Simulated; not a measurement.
**Charge state −1 of Ga_Zn in ZnO (P6_3mc)**

Aim: the structure, spin and electronic states of Ga_Zn in ZnO (P6_3mc) with charge −1. The model is a cell of 72 host atoms with 1 Zn taken out and 1 Ga put in.

Method: plane-wave PAW DFT, r2SCAN; relaxation and single points of a defect supercell at fixed charge in a uniform background.

### Step 1. The starting structure

The cell holds 72 atoms: 35 Zn, 36 O and 1 Ga. Its edges and angles: a = 9.705 Å, b = 9.705 Å, c = 10.424 Å, α = 90.0°, β = 90.0°, γ = 120.0°. It derives from ZnO (space group P6_3mc). Nearest the centre at fractional (0.444, 0.556, 0.500): Ga38 at 0.00 Å, O11 at 1.97 Å, O43 at 1.97 Å, O35 at 1.97 Å, O40 at 1.98 Å, Zn9 at 3.21 Å, Zn41 at 3.21 Å, Zn13 at 3.21 Å. The cell carries charge −1.

Screening for the image-charge correction: ε∞ = (5.30, 5.30, 5.34), ε0 = (10.07, 10.07, 10.93), from a response run on this crystal (DFPT, PBEsol) at that run's own cell.

The cell's shortest repeat is 9.7 Å.

### Step 2. Relaxing the atoms, r2SCAN

Each atom starts 0.05 Å or so off its site in a random direction: a symmetric start keeps its symmetry, and would miss off-centre moves and Jahn–Teller distortions. Forces are taken at one point at (¼, ¼, ¼). The cell holds 1 electron more than the neutral one, with a uniform background that keeps it neutral on the whole.

Contents of qm1.relax/input.yaml:

```yaml
crystal:
  lattice:
    - [9.70468648, 0.0, 0.0]
    - [-4.85234324, 8.40450503, 0.0]
    - [0.0, 0.0, 10.424417]
  atoms:
    - { symbol: Zn, position: [0.22222222, 0.11111111, 0.25020876] }
    - { symbol: Zn, position: [0.11111111, 0.22222222, 0.00020876] }
    - { symbol: O, position: [0.22222222, 0.11111111, 0.43994624] }
    - { symbol: O, position: [0.11111111, 0.22222222, 0.18994624] }
    - { symbol: Zn, position: [0.22222222, 0.11111111, 0.75020876] }
    - { symbol: Zn, position: [0.11111111, 0.22222222, 0.50020876] }
    - { symbol: O, position: [0.22222222, 0.11111111, 0.93994624] }
    - { symbol: O, position: [0.11111111, 0.22222222, 0.68994624] }
    - { symbol: Zn, position: [0.22222222, 0.44444444, 0.25020876] }
    - { symbol: Zn, position: [0.11111111, 0.55555556, 0.00020876] }
    - { symbol: O, position: [0.22222222, 0.44444444, 0.43994624] }
    - { symbol: O, position: [0.11111111, 0.55555556, 0.18994624] }
    - { symbol: Zn, position: [0.22222222, 0.44444444, 0.75020876] }
    - { symbol: Zn, position: [0.11111111, 0.55555556, 0.50020876] }
    - { symbol: O, position: [0.22222222, 0.44444444, 0.93994624] }
    - { symbol: O, position: [0.11111111, 0.55555556, 0.68994624] }
    - { symbol: Zn, position: [0.22222222, 0.77777778, 0.25020876] }
    - { symbol: Zn, position: [0.11111111, 0.88888889, 0.00020876] }
    - { symbol: O, position: [0.22222222, 0.77777778, 0.43994624] }
    - { symbol: O, position: [0.11111111, 0.88888889, 0.18994624] }
    - { symbol: Zn, position: [0.22222222, 0.77777778, 0.75020876] }
    - { symbol: Zn, position: [0.11111111, 0.88888889, 0.50020876] }
    - { symbol: O, position: [0.22222222, 0.77777778, 0.93994624] }
    - { symbol: O, position: [0.11111111, 0.88888889, 0.68994624] }
    - { symbol: Zn, position: [0.55555556, 0.11111111, 0.25020876] }
    - { symbol: Zn, position: [0.44444444, 0.22222222, 0.00020876] }
    - { symbol: O, position: [0.55555556, 0.11111111, 0.43994624] }
    - { symbol: O, position: [0.44444444, 0.22222222, 0.18994624] }
    - { symbol: Zn, position: [0.55555556, 0.11111111, 0.75020876] }
    - { symbol: Zn, position: [0.44444444, 0.22222222, 0.50020876] }
    - { symbol: O, position: [0.55555556, 0.11111111, 0.93994624] }
    - { symbol: O, position: [0.44444444, 0.22222222, 0.68994624] }
    - { symbol: Zn, position: [0.55555556, 0.44444444, 0.25020876] }
    - { symbol: Zn, position: [0.44444444, 0.55555556, 0.00020876] }
    - { symbol: O, position: [0.55555556, 0.44444444, 0.43994624] }
    - { symbol: O, position: [0.44444444, 0.55555556, 0.18994624] }
    - { symbol: Zn, position: [0.55555556, 0.44444444, 0.75020876] }
    - { symbol: Ga, position: [0.44444444, 0.55555556, 0.50020876] }
    - { symbol: O, position: [0.55555556, 0.44444444, 0.93994624] }
    - { symbol: O, position: [0.44444444, 0.55555556, 0.68994624] }
    - { symbol: Zn, position: [0.55555556, 0.77777778, 0.25020876] }
    - { symbol: Zn, position: [0.44444444, 0.88888889, 0.00020876] }
    - { symbol: O, position: [0.55555556, 0.77777778, 0.43994624] }
    - { symbol: O, position: [0.44444444, 0.88888889, 0.18994624] }
    - { symbol: Zn, position: [0.55555556, 0.77777778, 0.75020876] }
    - { symbol: Zn, position: [0.44444444, 0.88888889, 0.50020876] }
    - { symbol: O, position: [0.55555556, 0.77777778, 0.93994624] }
    - { symbol: O, position: [0.44444444, 0.88888889, 0.68994624] }
    - { symbol: Zn, position: [0.88888889, 0.11111111, 0.25020876] }
    - { symbol: Zn, position: [0.77777778, 0.22222222, 0.00020876] }
    - { symbol: O, position: [0.88888889, 0.11111111, 0.43994624] }
    - { symbol: O, position: [0.77777778, 0.22222222, 0.18994624] }
    - { symbol: Zn, position: [0.88888889, 0.11111111, 0.75020876] }
    - { symbol: Zn, position: [0.77777778, 0.22222222, 0.50020876] }
    - { symbol: O, position: [0.88888889, 0.11111111, 0.93994624] }
    - { symbol: O, position: [0.77777778, 0.22222222, 0.68994624] }
    - { symbol: Zn, position: [0.88888889, 0.44444444, 0.25020876] }
    - { symbol: Zn, position: [0.77777778, 0.55555556, 0.00020876] }
    - { symbol: O, position: [0.88888889, 0.44444444, 0.43994624] }
    - { symbol: O, position: [0.77777778, 0.55555556, 0.18994624] }
    - { symbol: Zn, position: [0.88888889, 0.44444444, 0.75020876] }
    - { symbol: Zn, position: [0.77777778, 0.55555556, 0.50020876] }
    - { symbol: O, position: [0.88888889, 0.44444444, 0.93994624] }
    - { symbol: O, position: [0.77777778, 0.55555556, 0.68994624] }
    - { symbol: Zn, position: [0.88888889, 0.77777778, 0.25020876] }
    - { symbol: Zn, position: [0.77777778, 0.88888889, 0.00020876] }
    - { symbol: O, position: [0.88888889, 0.77777778, 0.43994624] }
    - { symbol: O, position: [0.77777778, 0.88888889, 0.18994624] }
    - { symbol: Zn, position: [0.88888889, 0.77777778, 0.75020876] }
    - { symbol: Zn, position: [0.77777778, 0.88888889, 0.50020876] }
    - { symbol: O, position: [0.88888889, 0.77777778, 0.93994624] }
    - { symbol: O, position: [0.77777778, 0.88888889, 0.68994624] }
  host:
    repeats: [3, 3, 2]
    atoms:
      - { symbol: Zn, position: [0.66666667, 0.33333333, 0.50041752] }
      - { symbol: Zn, position: [0.33333333, 0.66666667, 0.00041752] }
      - { symbol: O, position: [0.66666667, 0.33333333, 0.87989248] }
      - { symbol: O, position: [0.33333333, 0.66666667, 0.37989248] }
total_charge: -1
basis:
  ecutwfc: 500
  xc_grid: 2
hamiltonian:
  xc: r2scan
  pseudopotentials: { kind: paw, paw: { folder: soft_1 } }
kpoints:
  mp_grid: { grid: [1, 1, 1], shift: [0.25, 0.25, 0.25] }
scf:
  occupations: { method: fixed }
  max_iter: 80
output:
  forces: true
  charged_corrections:
    epsilon: [5.3, 5.3, 5.34]
    static_epsilon: [10.07, 10.07, 10.93]
    defect_position: [0.444444, 0.555556, 0.500209]
relax:
  f_tol: 0.02
  max_steps: 80
  random_displacement: { amplitude: 0.05, seed: 9671 }
checkpoint:
  write: "../qm1.relax.run"
  compress: false
  write_wavefunctions: true
  write_every: 100000
```

Launch:

```sh
dft run input.yaml --threads 4 --pin off --max-ram 15073MiB --backend cpu --events-out ev --progress --plain --runs-dir out
```

Numbers of over 12 decimals in the logs are rounded to 6 here.

What it wrote:

```text
[... repeated set-up lines and file paths are left out, and long positions are rounded to six places ...]
Engine: dft, aarch64-unknown-linux-gnu
Pseudopotentials: kind: paw
Pseudopotential: Zn, paw, valence charge 12, recommended cutoff 500 eV (meta_gga), soft_1/Zn.paw
Pseudopotential: O, paw, valence charge 6, recommended cutoff 500 eV (meta_gga), soft_1/O.paw
Pseudopotential: Ga, paw, valence charge 13, recommended cutoff 500 eV (meta_gga), soft_1/Ga.paw
Functional definition: r2SCAN
  parameter k0 = 0.174
  parameter k1 = 0.065
  parameter a1 = 4.9479
  exchange = r2scan_x(k0 = k0, k1 = k1, a1 = a1)
  correlation = r2scan_c
Crystal: 72 atoms, lattice volume = 850.248 Å³
Basis set: ecut = 500 eV, 21561 PW (Γ), exchange–correlation on 144×144×160 points (8 copies of the dense FFT grid, shifted against one another)
Bands: 397, of which v1, the nominal top of the filled ones, is band 325 counted from 1 (324 counted from 0)
Symmetry: 1 space group operations
k-points: 1
Non-local potential: Zn, projectors of the file, l = 0: 2, l = 1: 2, l = 2: 3, l = 3: 1
Non-local potential: O, projectors of the file, l = 0: 2, l = 1: 2, l = 2: 1
Non-local potential: Ga, projectors of the file, l = 0: 2, l = 1: 2, l = 2: 3, l = 3: 1
PAW form: soft (Blöchl's): semilocal exchange-correlation on the pseudo side does not see the compensation charge
PAW frozen core: Zn, regenerated for the run's functional (the file was generated under x = pbe(κ = 0.804, μ = 0.219515), c = pbe(β = 0.066725))
PAW frozen core: O, regenerated for the run's functional (the file was generated under x = pbe(κ = 0.804, μ = 0.219515), c = pbe(β = 0.066725))
PAW frozen core: Ga, regenerated for the run's functional (the file was generated under x = pbe(κ = 0.804, μ = 0.219515), c = pbe(β = 0.066725))
PAW one-centre angular grid: Zn, 590 points (default); XC on 160 Gauss nodes
PAW one-centre angular grid: O, 302 points (default); XC on 160 Gauss nodes
PAW one-centre angular grid: Ga, 590 points (default); XC on 160 Gauss nodes
Initial density: superposition of atomic densities (chi_scale 0.1, normalization cell, long waves kept (reshape's long-wave potential 0.07 eV rms))
Initial wavefunctions: pseudopotential atomic-orbital guess
Functional: x = r2scan, c = r2scan; τ floored in thin density (d = 2e-4 eV/Å³)
SCF iter   1: F=—  HF=-140685.999865 eV  |F-HF|=—  |Δ(HF+E_count)|=         —  Δρ=1.17e-1  dr2=6.03e1  dr2_τ=1.54e0  ethr=3.10e-3  ⟨swp⟩=4.0  Hψ=1452  notcnv=0  defer=70
preconditioner: auto → Resta (q_TF=auto, 2.609 Å⁻¹)  ε∞=5.7  [insulator: Δε(μ)=0.816 eV  Ē_g=14.903 eV  n_scr=242 (ndim 8)  ℏωp=32.5 eV  f_vac=0.000  ε∞_Penn≈5.7]
SCF iter   2: F=—  HF=-140672.039504 eV  |F-HF|=—  |Δ(HF+E_count)|=    1.40e1  Δρ=2.92e-2  dr2=5.84e0  dr2_τ=2.87e-1  ethr=3.10e-3  ⟨swp⟩=3.0  Hψ=730  notcnv=0  defer=70
SCF iter   3: F=—  HF=-140671.444104 eV  |F-HF|=—  |Δ(HF+E_count)|=   5.95e-1  Δρ=2.07e-2  dr2=2.76e0  dr2_τ=6.67e-2  ethr=8.98e-4  ⟨swp⟩=2.0  Hψ=719  notcnv=0  defer=70
SCF iter   4: F=—  HF=-140671.441382 eV  |F-HF|=—  |Δ(HF+E_count)|=   2.72e-3  Δρ=7.60e-3  dr2=2.29e-1  dr2_τ=1.02e-2  ethr=4.25e-4  ⟨swp⟩=2.0  Hψ=616  notcnv=0  defer=70
SCF iter   5: F=—  HF=-140671.618831 eV  |F-HF|=—  |Δ(HF+E_count)|=   1.77e-1  Δρ=3.54e-3  dr2=9.76e-2  dr2_τ=6.82e-3  ethr=3.53e-5  ⟨swp⟩=3.0  Hψ=762  notcnv=0  defer=70
SCF iter   6: F=—  HF=-140671.590926 eV  |F-HF|=—  |Δ(HF+E_count)|=   2.79e-2  Δρ=1.28e-3  dr2=7.96e-3  dr2_τ=8.24e-5  ethr=1.50e-5  ⟨swp⟩=2.0  Hψ=657  notcnv=0  defer=70
SCF iter   7: F=—  HF=-140671.595044 eV  |F-HF|=—  |Δ(HF+E_count)|=   4.12e-3  Δρ=5.22e-4  dr2=1.63e-3  dr2_τ=1.22e-4  ethr=1.23e-6  ⟨swp⟩=2.0  Hψ=656  notcnv=0  defer=70
SCF iter   8: F=—  HF=-140671.594757 eV  |F-HF|=—  |Δ(HF+E_count)|=   2.87e-4  Δρ=1.69e-4  dr2=1.73e-4  dr2_τ=1.54e-5  ethr=2.51e-7  ⟨swp⟩=2.0  Hψ=653  notcnv=0  defer=70
SCF iter   9: F=—  HF=-140671.594744 eV  |F-HF|=—  |Δ(HF+E_count)|=   1.32e-5  Δρ=4.90e-5  dr2=1.51e-5  dr2_τ=6.19e-7  ethr=2.67e-8  ⟨swp⟩=2.0  Hψ=655  notcnv=0  defer=70
SCF iter  10: F=-140671.594735 eV  HF=-140671.594749 eV  |F-HF|=1.35e-5  |Δ(HF+E_count)|=   4.43e-6  Δρ=4.36e-5  dr2=9.27e-6  dr2_τ=4.51e-7  ethr=1.54e-9  ⟨swp⟩=4.0  Hψ=1335  notcnv=0
SCF 1 converged in 10 iterations: F = -140671.594735 eV  dr2 = 9.27e-6
  greatest PAW one-centre occupation: 0.995 electrons in one spin orbital (limit 2), on the Ga atom at site 37 (counted from 0), in its partial waves of l = 2
relax step   1: F+E_penalty+E_count = -140671.59473512 eV  Δ(F+E_penalty+E_count) = +0.000e0 eV  max|allowed force component| = 1.736e0 eV/Å  Δτ_max = 0.0000 Å  (10 SCF iters, dr2 threshold 1.00e-5 eV, accepted)
[... the SCF cycles and remarks between the steps are left out from here to the last step ...]
relax step   2: F+E_penalty+E_count = -140672.31663167 eV  Δ(F+E_penalty+E_count) = -7.219e-1 eV  max|allowed force component| = 1.490e0 eV/Å  Δτ_max = 0.0466 Å  (6 SCF iters, dr2 threshold 1.00e-4 eV, accepted)
relax step   3: F+E_penalty+E_count = -140673.01472288 eV  Δ(F+E_penalty+E_count) = -6.981e-1 eV  max|allowed force component| = 3.911e-1 eV/Å  Δτ_max = 0.1247 Å  (7 SCF iters, dr2 threshold 1.00e-4 eV, accepted)
relax step   4: F+E_penalty+E_count = -140673.03852300 eV  Δ(F+E_penalty+E_count) = -2.380e-2 eV  max|allowed force component| = 1.002e-1 eV/Å  Δτ_max = 0.0290 Å  (5 SCF iters, dr2 threshold 1.05e-5 eV, accepted)
relax step   5: F+E_penalty+E_count = -140673.03143428 eV  Δ(F+E_penalty+E_count) = +7.089e-3 eV  max|allowed force component| = 9.520e-2 eV/Å  Δτ_max = 0.0279 Å  (7 SCF iters, dr2 threshold 6.58e-7 eV, rejected (line search))
relax step   6: F+E_penalty+E_count = -140673.04001099 eV  Δ(F+E_penalty+E_count) = -1.488e-3 eV  max|allowed force component| = 2.004e-2 eV/Å  Δτ_max = 0.0078 Å  (8 SCF iters, accepted)
SCF iter   1: F=—  HF=-140673.039255 eV  |F-HF|=—  |Δ(HF+E_count)|=         —  Δρ=2.45e-4  dr2=2.55e-4  dr2_τ=1.30e-3  ethr=2.08e-7  ⟨swp⟩=4.0  Hψ=901  notcnv=0  defer=70
SCF iter   2: F=—  HF=-140673.039568 eV  |F-HF|=—  |Δ(HF+E_count)|=   3.12e-4  Δρ=1.30e-4  dr2=5.86e-5  dr2_τ=2.37e-6  ethr=3.93e-8  ⟨swp⟩=2.0  Hψ=759  notcnv=0  defer=69
SCF iter   3: F=—  HF=-140673.040254 eV  |F-HF|=—  |Δ(HF+E_count)|=   6.86e-4  Δρ=4.38e-5  dr2=1.22e-5  dr2_τ=1.65e-6  ethr=9.01e-9  ⟨swp⟩=2.0  Hψ=655  notcnv=0  defer=67
SCF iter   4: F=—  HF=-140673.040252 eV  |F-HF|=—  |Δ(HF+E_count)|=   1.44e-6  Δρ=1.02e-5  dr2=8.07e-7  dr2_τ=7.26e-8  ethr=1.87e-9  ⟨swp⟩=2.0  Hψ=655  notcnv=0  defer=67
SCF iter   5: F=—  HF=-140673.040253 eV  |F-HF|=—  |Δ(HF+E_count)|=   2.66e-7  Δρ=3.67e-6  dr2=1.41e-7  dr2_τ=3.32e-9  ethr=1.24e-10  ⟨swp⟩=2.0  Hψ=655  notcnv=0  defer=67
SCF iter   6: F=-140673.040252 eV  HF=-140673.040253 eV  |F-HF|=7.50e-8  |Δ(HF+E_count)|=   2.86e-8  Δρ=3.09e-6  dr2=4.65e-8  dr2_τ=1.17e-9  ethr=1.54e-11  ⟨swp⟩=4.0  Hψ=1340  notcnv=0
SCF 7 converged in 6 iterations: F = -140673.040252 eV  dr2 = 4.65e-8
relax step   7: F+E_penalty+E_count = -140673.04025246 eV  Δ(F+E_penalty+E_count) = -2.415e-4 eV  max|allowed force component| = 2.306e-3 eV/Å  Δτ_max = 0.0026 Å  (6 SCF iters, accepted)
NSCF: frozen V_eff on 1 k-points
the band table was solved once a step of the walk had ended and its energy, with any forces and stress, was formed, with the checks that follow a solve (1596 applications of the Hamiltonian). They found nothing against the state; [...]
iter 1 solved again at ethr=7.14e-12 eV; its pass at ethr=3.10e-3 eV (dr2=4.64e-8 eV) is discarded
SCF iter   1: F=—  HF=-140673.040253 eV  |F-HF|=—  |Δ(HF+E_count)|=         —  Δρ=3.09e-6  dr2=4.65e-8  dr2_τ=1.17e-9  ethr=7.14e-12  ⟨swp⟩=1.0  Hψ=1103  notcnv=0
SCF iter   2: F=-140673.040253 eV  HF=-140673.040253 eV  |F-HF|=6.34e-9  |Δ(HF+E_count)|=   2.28e-8  Δρ=8.82e-7  dr2=7.42e-9  dr2_τ=3.85e-10  ethr=7.14e-12  ⟨swp⟩=4.0  Hψ=1051  notcnv=0
SCF 8 converged in 2 iterations: F = -140673.040253 eV  dr2 = 7.42e-9
NSCF: frozen V_eff on 1 k-points
the band table was solved once a step of the walk had ended and its energy, with any forces and stress, was formed, with the checks that follow a solve (1117 applications of the Hamiltonian). They found nothing against the state; [...]
SCF converged after 2 iterations
Free energy (F): -140673.040253 eV
Harris-Foulkes:  -140673.040253 eV  (|F-HF|=6.34e-9)
Internal energy: -140673.040253 eV  (E = F + TS)
E sigma→0 (E₀):  -140673.040253 eV
Fermi energy:    9.473878 eV
--- Per-component energies (eV) ---
  E_band       = 791.891523
  E_kinetic    = 11324.380224
  E_local      = -79416.838678  (includes V_loc(G=0)·N_el)
  E_nonlocal   = 30896.430706
  E_hartree    = 30316.213507
  E_xc         = -5043.699174
  E_vxc        = -5508.386249  (∫ρ·V_xc dr)
  E_paw        = -75101.127734  (= ΣΔE_a)
  E_vpaw       = -17460.518084  (= ΣTr[D̂ρ^β])
  E_aug_tail   = 0.011892  (compensation charges beyond the density's cutoff)
  E_vtau       = 324.387146  (kinetic-family band-sum trace: ∫τ·v_τ [+ j·A + Jᵃ·Aᵃ] dr)
  E_ewald      = -53640.216460
  E_core_change = -8.194536  (= ΣΔE_core)
  E_smearing   = -0.000000  (= −TS)
  E_closure    = -0.000000  (closes the sum)
  E_deformation_potential = -14.207622  (in the stress; not in F)
  Σ components = -140673.040253   (vs F -140673.040253, Δ=0.00e0)
--- Forces (eV/Å), atoms counted from 1 ---
  atom   1  Zn     0.00085600     0.00033972     0.00004865
  atom   2  Zn     0.00093300     0.00059266    -0.00095287
  [... 6 atoms left out ...]
  atom   9  Zn     0.00033242     0.00126613     0.00176528
  [... 1 atom left out ...]
  atom  11  O      0.00150883     0.00051954     0.00079596
  [... 1 atom left out ...]
  atom  13  Zn     0.00008069     0.00051259     0.00050352
  [... 19 atoms left out ...]
  atom  33  Zn    -0.00023403    -0.00029258     0.00183614
  [... 1 atom left out ...]
  atom  35  O     -0.00095467     0.00073274     0.00093598
  [... 2 atoms left out ...]
  atom  38  Ga    -0.00033069     0.00000012    -0.00216227
  [... 1 atom left out ...]
  atom  40  O     -0.00019997     0.00002036    -0.00049987
  atom  41  Zn    -0.00047654    -0.00065389     0.00138738
  [... 1 atom left out ...]
  atom  43  O     -0.00004658    -0.00170084     0.00078752
  [... 1 atom left out ...]
  atom  45  Zn    -0.00071170    -0.00077096     0.00053526
  [... 27 atoms left out ...]
  max |Σ_I F_I| component: 1.05e-2 eV/Å
--- Charged-cell corrections in eV (Makov–Payne, q = -1.000 e, ε = [10.070, 10.070, 10.930]) ---
  F (periodic)     = -140673.040253  (uncorrected; the corrections below are reported, never added to it)
  E_corr1          = +0.209311  (monopole, q²α_M/2ε̄L, of the cell on which ε is isotropic)
  F Makov-Payne    = -140672.830941  (F + E_corr1; no measured alignment; for a localised charge, not one spread in a band: unchecked)
  no potential alignment in this run, which stands beside a crystal: run the host's input off dft write-host-input, and read the two finished runs by dft place-levels (neither reads a slab, a wire or a sheet, whose cell leaves a vacuum)
--- Band table (eV) ---
  k-point 0: bands = ["-12.5294", "-12.2077", "-12.1839", "-12.1663", [... 389 left out ...] "17.6721", "17.7419", "17.8258", "17.8588"]
--- Relaxed structure (7 steps of the walk, 6 accepted, 0 SCFs on fresh bases) ---
  F+E_penalty+E_count = -140673.04025246 eV   max|allowed force component| = 2.306e-3 eV/Å
  atoms:
    - { symbol: Zn, position: [0.222403, 0.111711, 0.249457] }
    - { symbol: Zn, position: [0.111695, 0.222851, 0.000235] }
    [... 6 atoms left out ...]
    - { symbol: Zn, position: [0.222254, 0.445354, 0.247746] }
    [... 1 atom left out ...]
    - { symbol: O, position: [0.234030, 0.450519, 0.442769] }
    [... 1 atom left out ...]
    - { symbol: Zn, position: [0.220168, 0.444287, 0.750983] }
    [... 19 atoms left out ...]
    - { symbol: Zn, position: [0.556286, 0.445191, 0.247758] }
    [... 1 atom left out ...]
    - { symbol: O, position: [0.550898, 0.450455, 0.442782] }
    [... 2 atoms left out ...]
    - { symbol: Ga, position: [0.445186, 0.556176, 0.500108] }
    [... 1 atom left out ...]
    - { symbol: O, position: [0.444572, 0.556637, 0.680207] }
    - { symbol: Zn, position: [0.556156, 0.779395, 0.247865] }
    [... 1 atom left out ...]
    - { symbol: O, position: [0.550817, 0.767426, 0.442792] }
    [... 1 atom left out ...]
    - { symbol: Zn, position: [0.556914, 0.781163, 0.750987] }
    [... 27 atoms left out ...]
```

Wall time 3.4 min (4 threads of Arm Neoverse V2, shared host); peak memory 2.9 GiB.

Relaxation path:

```tsv
step	energy less that of the first step (eV)	largest force component (eV/Å)
1	0.0000	1.7365
2	-0.7219	1.4904
3	-1.4200	0.3911
4	-1.4438	0.1002
5	-1.4367	0.0952
6	-1.4453	0.0200
7	-1.4455	0.0023
```

Relaxation step 5 was tried and not accepted.

The atoms that moved most (Å, from the sites as typed, ahead of the random displacement, the mean shift of all atoms taken out):

```tsv
atom	dx	dy	dz	length
O11	0.085	0.044	0.031	0.100
O40	-0.004	0.002	-0.100	0.100
O43	0.004	-0.094	0.031	0.099
O35	-0.075	0.043	0.031	0.092
Zn62	0.023	0.008	0.004	0.024
Zn9	-0.004	0.000	-0.024	0.024
Zn33	0.003	-0.001	-0.024	0.024
Zn41	-0.002	0.006	-0.023	0.024
```

The largest force component ends at 0.0023 eV/Å, within the tolerance of 0.02 eV/Å. The energy fell by 1.45 eV, counted from the randomly displaced start.

Neighbours of Ga38 at the end:

```tsv
atom	distance (Å)
O11	1.873
O43	1.873
O35	1.875
O40	1.877
Zn37	3.221
O36	3.223
Zn33	3.226
Zn45	3.227
Zn13	3.227
Zn9	3.230
Zn41	3.230
Zn30	3.253
Zn6	3.253
Zn70	3.254
Zn62	3.254
Zn14	3.254
```

[end of part 1 of 2]

[Logs are printed without paths, hosts, clocks, repeated set-up lines and the standing remarks that a program may print on its own settings, such as how far it seeks lower states.]

[Hosts, paths, dates, database ids (printed as entryN), source tags and the programs' standing remarks are cut or masked in the printed files.]

[A defect's name tells the site on which it was built; relaxed atoms can leave that site.]

[For some hosts the program warned that the k-mesh of the response run may be too coarse for force constants and the static dielectric constant; such warnings are not shown here.]
